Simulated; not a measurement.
## CaH2O2 (model structure): what the settings do to the optical spectrum

Settings are changed, step by step, from a base run on CaH2O2 (model structure). The cell was made here by substitution or stacking, whether or not such a phase is known.

Main program and level: unnamed code; DFT, PBE, plane-wave PAW, default files, scalar-relativistic, independent-particle optical response without local fields.

Report form: the programs' logs are mostly left out.

### Step 1. Starting point

The cell holds 5 atoms: 1 Ca, 2 O and 2 H. Its edges and angles: a = 3.444 Å, b = 3.444 Å, c = 32.502 Å, α = 90.0°, β = 90.0°, γ = 60.0°. All Mg replaced by Ca in a single layer of MgH2O2. Vacuum lies along c. The height across the vacuum is the one that the program set for its solve, not the one typed.

### Step 2. Relaxation

The structure was built or cut out here, so it is relaxed before any spectrum is computed.

This step: DFT, PBE, plane-wave PAW, default files, scalar-relativistic, relaxation.

The input, input.yaml:

```yaml
crystal:
  lattice:
    - [3.44400597, 0.0, 0.0]
    - [1.72200299, 2.98259666, 0.0]
    - [0.0, 0.0, 19.9770838]
  atoms:
    - { symbol: Ca, position: [0.3333, 0.3333, 0.5] }
    - { symbol: O, position: [0.0, 0.0, 0.55723779] }
    - { symbol: O, position: [0.6666, 0.6666, 0.44276221] }
    - { symbol: H, position: [0.9717, 0.9717, 0.60890099] }
    - { symbol: H, position: [0.6949, 0.6949, 0.39109901] }
  periodic: [true, true, false]
kpoints:
  mp_grid: { grid: [9, 9, 1] }
scf:
  occupations: { method: fermi_dirac, width: 0.05 }
hamiltonian:
  xc: pbe
  pseudopotentials: { kind: paw }
output:
  forces: true
  stress: true
relax:
  f_tol: 0.02
  max_steps: 50
  cell: {}
```

Command:

```bash
> dft run input.yaml --threads 4 --pin off --max-ram 8192MiB --backend cpu --events-out ev --progress --plain --runs-dir out
```

The job ended after 14 s (4 threads of Intel Xeon Platinum 8375C at 2.90GHz (Ice Lake), shared host; peak memory 0.78 GiB; 51 s of CPU time).

With the open boundary the program solves in a cell lengthened to 32.5 Å along the normal; volumes below are of that cell.

Relaxation path:

| step | energy less that of the first step (eV) | largest force component (eV/Å) | volume (Å³) |
| --- | --- | --- | --- |
| 1 | 0.0000 | 3.4733 | 333.86 |
| 2 | -0.3607 | 1.1156 | 354.12 |
| 3 | -0.3867 | 0.4600 | 366.00 |
| 4 | -0.3974 | 0.0391 | 365.18 |
| 5 | -0.3986 | 0.0011 | 365.10 |
| 6* | -0.4313 | 0.0057 | 365.10 |
| 7 | -0.4310 | 0.0319 | 369.99 |
| 8 | -0.4305 | 0.0015 | 370.81 |
| 9* | -0.4340 | 0.0009 | 370.81 |

Relaxation steps marked * repeat the geometry before them on a plane-wave basis chosen anew for their cell, so energy and pressure can jump there.

The run keeps the 4 symmetry operations that it works with, so distortions that break them were not tested.

| cell as run | before | after | change |
| --- | --- | --- | --- |
| a (Å) | 3.444 | 3.629 | +5.4 % |
| b (Å) | 3.444 | 3.629 | +5.4 % |

The atoms that moved most (Å, along periodic axes as changes of fractional coordinates times the final cell, across vacuum about the mean position):

| atom | dx | dy | dz | length |
| --- | --- | --- | --- | --- |
| H4 | 0.154 | 0.089 | -0.075 | 0.193 |
| H5 | -0.154 | -0.089 | 0.075 | 0.193 |
| O2 | 0.000 | 0.000 | -0.010 | 0.010 |
| O3 | 0.000 | 0.000 | 0.010 | 0.010 |

The relaxed structure:

```cif
data_structure
_symmetry_space_group_name_H-M 'P 1'
_symmetry_Int_Tables_number 1
_cell_length_a 3.6295
_cell_length_b 3.6295
_cell_length_c 32.5021
_cell_angle_alpha 90.000
_cell_angle_beta 90.000
_cell_angle_gamma 60.003
_cell_volume 370.81
loop_
_atom_site_label
_atom_site_type_symbol
_atom_site_fract_x
_atom_site_fract_y
_atom_site_fract_z
_atom_site_occupancy
Ca1 Ca 0.33330 0.33330 0.30732 1
O2 O 0.99996 0.99996 0.34219 1
O3 O 0.66664 0.66664 0.27245 1
H4 H 0.99996 0.99996 0.37193 1
H5 H 0.66664 0.66664 0.24271 1
```

The relaxation ends with a largest force component of 8.7e-4 eV/Å.

### Step 3. Spectrum

With the density converged, the vertical transitions are summed over the zone.

This step: DFT, PBE, plane-wave PAW, default files, scalar-relativistic, independent-particle optical response without local fields.

The input, input.yaml:

```yaml
crystal:
  lattice:
    - [3.6294924128, -0.0001074754, 0.0]
    - [1.8146531353, 3.143286367, 0.0]
    - [0.0, 0.0, 19.2]
  atoms:
    - { symbol: Ca, position: [0.3333, 0.3333, 0.5] }
    - { symbol: O, position: [-3.89582e-05, -3.89582e-05, 0.5590301059] }
    - { symbol: O, position: [0.6666389582, 0.6666389582, 0.4409698941] }
    - { symbol: H, position: [0.9999637569, 0.9999637569, 0.6093774166] }
    - { symbol: H, position: [0.6666362431, 0.6666362431, 0.3906225834] }
kpoints:
  mp_grid: { grid: [8, 8, 1] }
scf:
  occupations: { method: fixed }
hamiltonian:
  xc: pbe
  pseudopotentials: { kind: paw }
output:
  optics:
    e_range: [0, 15]
    de: 0.05
    sigma: 0.05
    nscf_kmesh: { grid: [12, 12, 1] }
    bands: { spectra_wanted_up_to: 15 }
```

It took 15 s on 4 threads; peak memory 1.2 GiB.

Numbers from this step:

```
static polarisability along x                         : 0.6842 Å
onset (0.5 % absorbance, or the direct gap if higher) : 3.719 eV
strongest absorbance peak                             : 10.74 eV
peak absorbance                                       : 10.75 %
least direct gap on the mesh                          : 3.716 eV
bands summed                                          : 53
spectra valid up to                                   : 20.32 eV
program's estimate of the k-sum error in Im epsilon   : 0.06 %
electrons in the f-sum                                : 11.76
```

The absorbance of the free sheet, E ∥ x or y has structure finer than the step of the table below, so its rows give means over 0.5 eV, whole bins alone (the curve runs from 0 to 15 eV). Peaks (eV: height): 7.30: 5.85, 7.90: 5.68, 10.20: 10.7, 10.75: 10.7, 11.85: 5.37, 13.25: 4.37, 14.35: 5.81.

Table of absorbance of the free sheet, E ∥ x or y by photon energy; means over each step:

| photon energy (eV) | absorbance of the free sheet, E ∥ x or y (%) |
| --- | --- |
| 3.0 | 0 |
| 3.5 | 0.0753 |
| 4.0 | 0.811 |
| 4.5 | 0.608 |
| 5.0 | 0.749 |
| 5.5 | 0.973 |
| 6.0 | 0.858 |
| 6.5 | 1.21 |
| 7.0 | 3.17 |
| 7.5 | 4.70 |
| 8.0 | 4.97 |
| 8.5 | 3.78 |
| 9.0 | 3.43 |
| 9.5 | 4.96 |
| 10.0 | 7.20 |
| 10.5 | 9.23 |
| 11.0 | 5.49 |
| 11.5 | 3.85 |
| 12.0 | 3.97 |
| 12.5 | 2.98 |
| 13.0 | 3.24 |
| 13.5 | 3.51 |
| 14.0 | 4.35 |
| 14.5 | 4.15 |

### Step 4. Open boundary along the normal

Images of the sheet along the normal can still act on each other, so their distance or their coupling is changed.

Edit input.yaml of step 3 so:

```diff
@@ -11,2 +11,3 @@
     - { symbol: H, position: [0.6666362431, 0.6666362431, 0.3906225834] }
+  periodic: [true, true, false]
 kpoints:
```

The job ended after 30 s (4 threads; peak memory 1.7 GiB).

Read-outs, printed or worked out from the files:

- static polarisability along x: 0.6840 Å
- onset (0.5 % absorbance, or the direct gap if higher): 3.721 eV
- strongest absorbance peak: 10.73 eV
- peak absorbance: 10.89 %
- least direct gap on the mesh: 3.720 eV
- bands summed: 71
- spectra valid up to: 20.14 eV
- program's estimate of the k-sum error in Im epsilon: 0.05 %
- electrons in the f-sum: 11.73

The absorbance of the free sheet has structure finer than the step of the table below, so its rows give means over 0.5 eV, whole bins alone (the curve runs from 0 to 15 eV). Peaks (eV: height): base run 7.30: 5.85, 7.90: 5.68, 10.20: 10.7, 10.75: 10.7, 11.85: 5.37, 13.25: 4.37, 14.35: 5.81; open boundary along the normal 7.20: 5.76, 8.30: 6.11, 10.35: 10.3, 10.75: 10.7, 11.90: 4.94, 14.30: 5.75.

The runs together. Absorbance of the free sheet against photon energy; means over each step:

| photon energy (eV) | base run (%) | open boundary along the normal (%) |
| --- | --- | --- |
| 3.0 | 0 | 0 |
| 3.5 | 0.0753 | 0.0702 |
| 4.0 | 0.811 | 0.821 |
| 4.5 | 0.608 | 0.618 |
| 5.0 | 0.749 | 0.711 |
| 5.5 | 0.973 | 0.915 |
| 6.0 | 0.858 | 1.07 |
| 6.5 | 1.21 | 1.11 |
| 7.0 | 3.17 | 3.03 |
| 7.5 | 4.70 | 4.62 |
| 8.0 | 4.97 | 5.19 |
| 8.5 | 3.78 | 4.13 |
| 9.0 | 3.43 | 3.04 |
| 9.5 | 4.96 | 4.51 |
| 10.0 | 7.20 | 7.43 |
| 10.5 | 9.23 | 9.70 |
| 11.0 | 5.49 | 5.44 |
| 11.5 | 3.85 | 3.59 |
| 12.0 | 3.97 | 3.78 |
| 12.5 | 2.98 | 3.39 |
| 13.0 | 3.24 | 2.93 |
| 13.5 | 3.51 | 3.45 |
| 14.0 | 4.35 | 4.70 |
| 14.5 | 4.15 | 4.03 |

The static polarisability stays at 0.684 Å, the least direct gap stays at 3.72 eV, the onset stays at 3.72 eV and the strongest peak stays at 10.7 eV, at 2.0 times the base run's time.

### Step 5. Scissors of 1.5 eV

The gap is opened by hand; the transitions move up and the static response falls.

Edit input.yaml of step 4 so:

```diff
@@ -11,3 +11,2 @@
     - { symbol: H, position: [0.6666362431, 0.6666362431, 0.3906225834] }
-  periodic: [true, true, false]
 kpoints:
@@ -24,2 +23,3 @@
     sigma: 0.05
+    scissors: 1.5
     nscf_kmesh: { grid: [12, 12, 1] }
```

The job ended after 14 s (4 threads; peak memory 1.1 GiB).

Numbers from this step:

* static polarisability along x: 0.5955 Å
* onset (0.5 % absorbance, or the direct gap if higher): 5.216 eV
* strongest absorbance peak: 11.71 eV
* peak absorbance: 12.08 %
* least direct gap on the mesh: 5.216 eV
* bands summed: 46
* spectra valid up to: 19.69 eV
* program's estimate of the k-sum error in Im epsilon: 0.07 %
* electrons in the f-sum: 11.08

The absorbance of the free sheet has structure finer than the step of the table below, so its rows give means over 0.5 eV, whole bins alone (the curve runs from 0 to 15 eV). Peaks (eV: height): base run 7.30: 5.85, 7.90: 5.68, 10.20: 10.7, 10.75: 10.7, 11.85: 5.37, 13.25: 4.37, 14.35: 5.81; scissors of 1.5 eV 8.80: 6.96, 9.40: 6.69, 11.70: 12.0, 12.25: 12.0, 13.35: 6.00, 14.75: 4.84.

The runs together. Table of absorbance of the free sheet by photon energy; means over each step:

| photon energy (eV) | base run (%) | scissors of 1.5 eV (%) |
| --- | --- | --- |
| 3.0 | 0 | 0 |
| 3.5 | 0.0753 | 0 |
| 4.0 | 0.811 | 0 |
| 4.5 | 0.608 | 0 |
| 5.0 | 0.749 | 0.105 |
| 5.5 | 0.973 | 1.11 |
| 6.0 | 0.858 | 0.810 |
| 6.5 | 1.21 | 0.969 |
| 7.0 | 3.17 | 1.23 |
| 7.5 | 4.70 | 1.07 |
| 8.0 | 4.97 | 1.48 |
| 8.5 | 3.78 | 3.82 |
| 9.0 | 3.43 | 5.58 |
| 9.5 | 4.96 | 5.85 |
| 10.0 | 7.20 | 4.41 |
| 10.5 | 9.23 | 3.97 |
| 11.0 | 5.49 | 5.70 |
| 11.5 | 3.85 | 8.18 |
| 12.0 | 3.97 | 10.4 |
| 12.5 | 2.98 | 6.19 |
| 13.0 | 3.24 | 4.33 |
| 13.5 | 3.51 | 4.45 |
| 14.0 | 4.35 | 3.32 |
| 14.5 | 4.15 | 3.60 |

The static polarisability goes from 0.684 to 0.595 Å, the least direct gap goes from 3.72 to 5.22 eV, the onset goes from 3.72 to 5.22 eV and the strongest peak goes from 10.7 to 11.7 eV, at about the same cost.

### Step 6. A changed input

In this try the input is made faulty on purpose, to show what that does.

Edit input.yaml of step 5 so:

```diff
@@ -15,2 +15,3 @@
   occupations: { method: fixed }
+  max_iter: 60
 hamiltonian:
@@ -20,6 +21,5 @@
   optics:
-    e_range: [0, 15]
+    e_range: [20, 0]
     de: 0.05
     sigma: 0.05
-    scissors: 1.5
     nscf_kmesh: { grid: [12, 12, 1] }
```

Run time: 0.05 s. Hardware: 4 threads; peak memory 0.13 GiB.

The run ended with an error.

The program's message: “Error: invalid value for `output.optics.e_range`: [20, 0] eV must be finite with min < max”

The change that led to it: output.optics.e_range = [20, 0].

The cure is to go back to the base run's input.

### Step 7. Cutoff, 600 eV

The plane-wave cutoff bounds the basis of the wave functions.

Edit input.yaml of step 6 so:

```diff
@@ -15,3 +15,2 @@
   occupations: { method: fixed }
-  max_iter: 60
 hamiltonian:
@@ -19,5 +18,7 @@
   pseudopotentials: { kind: paw }
+basis:
+  ecutwfc: 600
 output:
   optics:
-    e_range: [20, 0]
+    e_range: [0, 15]
     de: 0.05
```

Run time: 25 s. Hardware: 4 threads; peak memory 1.5 GiB; 96 s of CPU time.

Read-outs, printed or worked out from the files:

```
static polarisability along x                         : 0.6843 Å
onset (0.5 % absorbance, or the direct gap if higher) : 3.720 eV
strongest absorbance peak                             : 10.22 eV
peak absorbance                                       : 10.78 %
least direct gap on the mesh                          : 3.718 eV
bands summed                                          : 53
spectra valid up to                                   : 20.35 eV
program's estimate of the k-sum error in Im epsilon   : 0.06 %
electrons in the f-sum                                : 11.77
```

The absorbance of the free sheet has structure finer than the step of the table below, so its rows give means over 0.5 eV, whole bins alone (the curve runs from 0 to 15 eV). Peaks (eV: height): base run 7.30: 5.85, 7.90: 5.68, 10.20: 10.7, 10.75: 10.7, 11.85: 5.37, 13.25: 4.37, 14.35: 5.81; cutoff, 600 eV 7.30: 5.84, 7.90: 5.73, 10.20: 10.7, 10.75: 10.7, 11.85: 5.45, 13.20: 4.4, 14.35: 5.80.

The runs together. Table of absorbance of the free sheet by photon energy; means over each step:

| photon energy (eV) | base run (%) | cutoff, 600 eV (%) |
| --- | --- | --- |
| 3.0 | 0 | 0 |
| 3.5 | 0.0753 | 0.0725 |
| 4.0 | 0.811 | 0.815 |
| 4.5 | 0.608 | 0.612 |
| 5.0 | 0.749 | 0.733 |
| 5.5 | 0.973 | 0.986 |
| 6.0 | 0.858 | 0.867 |
| 6.5 | 1.21 | 1.19 |
| 7.0 | 3.17 | 3.17 |
| 7.5 | 4.70 | 4.71 |
| 8.0 | 4.97 | 4.98 |
| 8.5 | 3.78 | 3.76 |
| 9.0 | 3.43 | 3.41 |
| 9.5 | 4.96 | 4.98 |
| 10.0 | 7.20 | 7.20 |
| 10.5 | 9.23 | 9.24 |
| 11.0 | 5.49 | 5.48 |
| 11.5 | 3.85 | 3.85 |
| 12.0 | 3.97 | 3.99 |
| 12.5 | 2.98 | 2.97 |
| 13.0 | 3.24 | 3.23 |
| 13.5 | 3.51 | 3.53 |
| 14.0 | 4.35 | 4.36 |
| 14.5 | 4.15 | 4.15 |

The static polarisability stays at 0.684 Å, the least direct gap stays at 3.72 eV, the onset stays at 3.72 eV and the strongest peak goes from 10.7 to 10.2 eV, at 1.6 times the base run's time.

### Step 8. Spin-orbit coupling

Spin-orbit coupling splits p, d and f bands, most on heavy atoms, and doubles the states to solve for.

This step: DFT, PBE, plane-wave PAW, default files, with spin-orbit coupling, independent-particle optical response without local fields.

Edit input.yaml of step 7 so:

```diff
@@ -17,5 +17,6 @@
   xc: pbe
-  pseudopotentials: { kind: paw }
-basis:
-  ecutwfc: 600
+  pseudopotentials: { kind: paw_fr }
+magnetization:
+  noncollinear: true
+  spin_orbit: true
 output:
```

Run time: 1.7 min. Hardware: 4 threads; peak memory 3.1 GiB; 6.9 min of CPU time.

This step gave:

- static polarisability along x: 0.6845 Å
- onset (0.5 % absorbance, or the direct gap if higher): 3.719 eV
- strongest absorbance peak: 10.74 eV
- peak absorbance: 10.72 %
- least direct gap on the mesh: 3.703 eV
- bands summed: 104
- spectra valid up to: 19.66 eV
- electrons in the f-sum: 11.67

The absorbance of the free sheet has structure finer than the step of the table below, so its rows give means over 0.5 eV, whole bins alone (the curve runs from 0 to 15 eV). Peaks (eV: height): base run 7.30: 5.85, 7.90: 5.68, 10.20: 10.7, 10.75: 10.7, 11.85: 5.37, 13.25: 4.37, 14.35: 5.81; spin-orbit coupling 7.30: 5.85, 7.90: 5.70, 10.20: 10.7, 10.75: 10.6, 11.85: 5.35, 13.25: 4.36, 14.35: 5.81.

The runs together. Table of absorbance of the free sheet by photon energy; means over each step:

| photon energy (eV) | base run (%) | spin-orbit coupling (%) |
| --- | --- | --- |
| 3.0 | 0 | 0 |
| 3.5 | 0.0753 | 0.0764 |
| 4.0 | 0.811 | 0.810 |
| 4.5 | 0.608 | 0.608 |
| 5.0 | 0.749 | 0.749 |
| 5.5 | 0.973 | 0.973 |
| 6.0 | 0.858 | 0.858 |
| 6.5 | 1.21 | 1.21 |
| 7.0 | 3.17 | 3.17 |
| 7.5 | 4.70 | 4.70 |
| 8.0 | 4.97 | 4.97 |
| 8.5 | 3.78 | 3.78 |
| 9.0 | 3.43 | 3.43 |
| 9.5 | 4.96 | 4.96 |
| 10.0 | 7.20 | 7.20 |
| 10.5 | 9.23 | 9.22 |
| 11.0 | 5.49 | 5.50 |
| 11.5 | 3.85 | 3.85 |
| 12.0 | 3.97 | 3.97 |
| 12.5 | 2.98 | 2.98 |
| 13.0 | 3.24 | 3.24 |
| 13.5 | 3.51 | 3.51 |
| 14.0 | 4.35 | 4.35 |
| 14.5 | 4.15 | 4.15 |

The static polarisability stays at 0.684 Å, the least direct gap goes from 3.72 to 3.70 eV, the onset stays at 3.72 eV and the strongest peak stays at 10.7 eV, at 6.9 times the base run's time.

### Step 9. Runs side by side

Missteps, static runs and runs along another axis are left out of this table.

Times are for 4 threads of Intel Xeon Platinum 8375C at 2.90GHz (Ice Lake), shared host. The runs compared:

| no. | run | least direct gap on the mesh (eV) | onset (0.5 % absorbance, or the direct gap if higher) (eV) | static polarisability along x (Å) | strongest absorbance peak (eV) | time | memory (GiB) |
| --- | --- | --- | --- | --- | --- | --- | --- |
| 1 | spectrum | 3.716 | 3.719 | 0.6842 | 10.74 | 15 s | 1.2 |
| 2 | open boundary along the normal | 3.720 | 3.721 | 0.6840 | 10.73 | 30 s | 1.7 |
| 3 | scissors of 1.5 eV | 5.216 | 5.216 | 0.5955 | 11.71 | 14 s | 1.1 |
| 4 | cutoff, 600 eV | 3.718 | 3.720 | 0.6843 | 10.22 | 25 s | 1.5 |
| 5 | spin-orbit coupling | 3.703 | 3.719 | 0.6845 | 10.74 | 1.7 min | 3.1 |

### Step 10. What came out

* static polarisability along x: 0.684 Å
* onset (0.5 % absorbance, or the direct gap if higher): 3.72 eV
* strongest absorbance peak: 10.7 eV
* peak absorbance: 10.7 %

What this shows: The static polarisability, missteps apart, moves most in “scissors of 1.5 eV” (-13 %). It changes by under 1 % in “spin-orbit coupling”, “open boundary along the normal” and “cutoff, 600 eV”. In the base run the highest peak of the absorbance is 10.7 % of normally incident light, at 10.74 eV (E ∥ x, up to 15 eV). Across the runs of step 9 the least direct gap on the mesh runs from 3.70 eV (spin-orbit coupling) to 5.22 eV (scissors of 1.5 eV), while the wall time spans a factor of 7.3. Excitons and phonon-assisted transitions are missing, and so are local fields; PBE gaps are as a rule too small, which pulls the onset down and the polarisability up. In the base run ε includes the program's bounded estimate of what the bands above those summed add. In the base run the cell is 19.2 Å high, and the in-plane polarisability is (ε − 1) times that height over 4π; a run in another cell uses its own height.

[Logs are printed without paths, hosts, clocks, repeated set-up lines and the standing remarks that a program may print on its own settings, such as how far it seeks lower states.]

[Hosts, paths, dates, database ids (printed as entryN), source tags and the programs' standing remarks are cut or masked in the printed files.]
